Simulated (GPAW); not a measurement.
# Moment and saturation polarisation of hypothetical body-centred FeCo₇ from the magnetic-valence rule

## What is wanted

Saturation polarisation sets the flux that a pole piece or magnetic film can carry per unit area. For a cobalt-rich Fe–Co compound it is useful to know how much of it follows from composition alone, before any calculation on the compound itself. The case here is a hypothetical ordered FeCo₇ with space group Im-3m, made by placing Fe and Co in a known cell. The moment comes from an electron count with one constant taken from elemental Ni; the polarisation also needs the cell volume.

Starting structures of one or more of the runs came from the Crystallography Open Database.

| quantity | symbol | value | unit | origin |
| --- | --- | --- | --- | --- |
| moment per atom of elemental Ni (Fm-3m) | M_cal | 0.620 | μB | computed [1] |
| magnetic valence of Ni | Z(m,cal) | 0 | – | electron count |
| atoms per formula unit | n | 8 | – | from the formula |
| volume per formula unit | v | 91.09 | Å³ | from the cell |

[1] Computed: GPAW, PBE, k mesh 14×14×14, smearing 0.05 eV, collinear.

Constants: μ_B = 9.2740×10⁻²⁴ J/T; μ_0 = 1.2566×10⁻⁶ N/A².

## The count and its assumptions

Let an atom have N↑ majority and N↓ minority valence electrons. Its spin moment μ, in μB, and its valence Z are

μ = N↑ − N↓

Z = N↑ + N↓

Eliminating N↓ gives an identity:

μ = 2N↑ − Z

The majority electrons are now divided into d and sp parts, N↑ = N_d↑ + N_sp↑. The first approximation is strong ferromagnetism: the majority d band of a late transition metal lies wholly below the Fermi level, so N_d↑ = 5. An early transition metal would instead have its majority d states pushed above the Fermi level, but FeCo₇ contains none. With the magnetic valence defined as Z_m = 2N_d↑ − Z,

μ = Z_m + 2N_sp↑

The second approximation is that N_sp↑ is the same for every atom and can be carried over from Ni. The sum over the n atoms of a formula unit is then

M = ΣZ_m + n · 2N_sp↑

The constant 2N_sp↑ is twice an electron count. It is not the moment of the sp electrons.

Valence electrons Z, majority d electrons N_d↑ assumed (5 for late transition metals, 0 for early ones and for sp elements) and magnetic valence Z_m = 2N_d↑ − Z (electron count and model assumption):

| element | per formula unit | Z | N_d↑ | Z_m |
| --- | --- | --- | --- | --- |
| Co | 7 | 9 | 5 | 1 |
| Fe | 1 | 8 | 5 | 2 |

## Working

**Calibration.** Nickel has ten valence electrons and a full majority d band, so its magnetic valence is zero. Its computed moment gives the constant directly:

2N_sp↑ = M_cal − Z_m,cal = 0.620 − 0 = 0.620

**Magnetic valence of the compound.** Seven Co atoms and one Fe atom give

ΣZ_m = 7 × 1 + 1 × 2 = 9.00

Z̄_m = 9.00 / 8 = 1.12 per atom

**Moment.**

M = 9.00 + 8 × 0.620 = 14.0 μB per formula unit

μ̄ = 14.0 / 8 = 1.75 μB per atom

Adding the constant to Z̄_m gives the same mean moment to within rounding.

**Saturation polarisation.** The moment is converted to J/T with μB and divided by the volume, with 1 Å³ = 10⁻³⁰ m³:

μ₀M_s = μ₀ M μB / v

μ₀M_s = (1.2566×10⁻⁶ N/A²) × 14.0 × (9.2740×10⁻²⁴ J/T) / (91.09×10⁻³⁰ m³) = 1.79 T

Since 1 J/T is 1 A·m², the units reduce to N/(A·m), which is the tesla.

| step | symbol | value | unit |
| --- | --- | --- | --- |
| constant 2N_sp↑ from the calibration metal | 2N_sp↑ | 0.620 | – |
| sum of magnetic valences per formula unit | ΣZ_m | 9.00 | – |
| mean magnetic valence | Z̄_m | 1.12 | – |
| moment per formula unit | M | 14.0 | μB |
| mean moment per atom | μ̄ | 1.75 | μB |
| saturation polarisation | μ_0M_s | 1.79 | T |

## Comparison with a self-consistent calculation

The reference is a collinear density-functional calculation with the PBE functional and without spin–orbit coupling.

| quantity | model | reference value | unit | model less reference |
| --- | --- | --- | --- | --- |
| moment per formula unit | 14.0 | 15.1 (a) | μB | −1.1 (−7.3 %) |

(a) Full calculation: GPAW, PBE, k mesh 7×7×7, smearing 0.05 eV, collinear, self-consistent, no spin-orbit coupling.

The count is low by 1.1 μB per formula unit, or about 0.14 μB per atom. The direction of the miss narrows the cause. An incompletely filled majority d band would make the count too high, so it cannot explain the shortfall. Because μ = 2N↑ − Z is exact, the reference must hold about 0.07 more majority electrons per atom than the model assumes. With the d band already counted as full, the model can place them only in the sp part: the Ni constant is too small for this cell.

The likely reason is structural. The constant tends to be larger in body-centred structures, whereas Ni is face-centred. This is argued from the general trend; a calibration on a body-centred metal that is itself a strong ferromagnet would test it. Elemental iron would not serve, because its majority d band is not full.

Computed moments in the atomic spheres, mean per atom (computed: GPAW, PBE, k mesh 7×7×7, smearing 0.05 eV):

| element | moment (μB) |
| --- | --- |
| Co | 1.83 |
| Fe | 2.73 |

The site moments support the assumption made for iron. Elemental body-centred iron is not a strong ferromagnet and falls below the rule, but Fe in this cobalt-rich cell carries 2.73 μB. Its moment exceeds that of Co by 0.90 μB, close to the difference of one expected from the magnetic valences. Sphere moments depend on the chosen radii, so this is support rather than proof. The rule itself fixes only the mean moment, not its division between sites.

## Answer for the design

Composition and the Ni constant give 14.0 μB per formula unit and 1.79 T. For this particular cell the self-consistent moment of 15.1 μB is the better value; at the same volume it corresponds to roughly 1.9 T. Both are spin-only values for parallel moments. Orbital moments, typically a few per cent of the spin moment and up to a tenth for Co, would add to them.

Neither number shows that the phase can be made or that parallel order is its most stable state. Bulk cobalt-rich Fe–Co alloys tend to be close-packed, and the body-centred result should not be assigned to them without a separate calculation.

A better prediction needs a relaxed volume, a run with spin–orbit coupling, and total energies for competing structures and magnetic orders. If a sample is made, its structure, density and low-temperature saturation magnetisation would settle the design value.

## The limiting input

The transferred constant 2N_sp↑ limits the moment. An increase of 0.1 in it adds 0.8 μB per formula unit, which raises both the moment and the polarisation by about 6 %.

The polarisation also scales as 1/v at fixed moment, so a cell volume 3 % too large makes it about 3 % too low.

Measured cost of this study's runs, whether or not they are used above (GPAW, whole script, PBE), on shared hosts:

| formula | atoms | k-mesh | cutoff | hardware | wall time |
| --- | --- | --- | --- | --- | --- |
| Ni | 1 | 14×14×14 | 550 eV | 2 MPI ranks of Arm Neoverse V2 | 12 s |
| FeCo7 | 16 | 7×7×7 | 450 eV | 4 MPI ranks of Intel Xeon at 2.50GHz (Skylake/Cascade Lake) | 13 min |
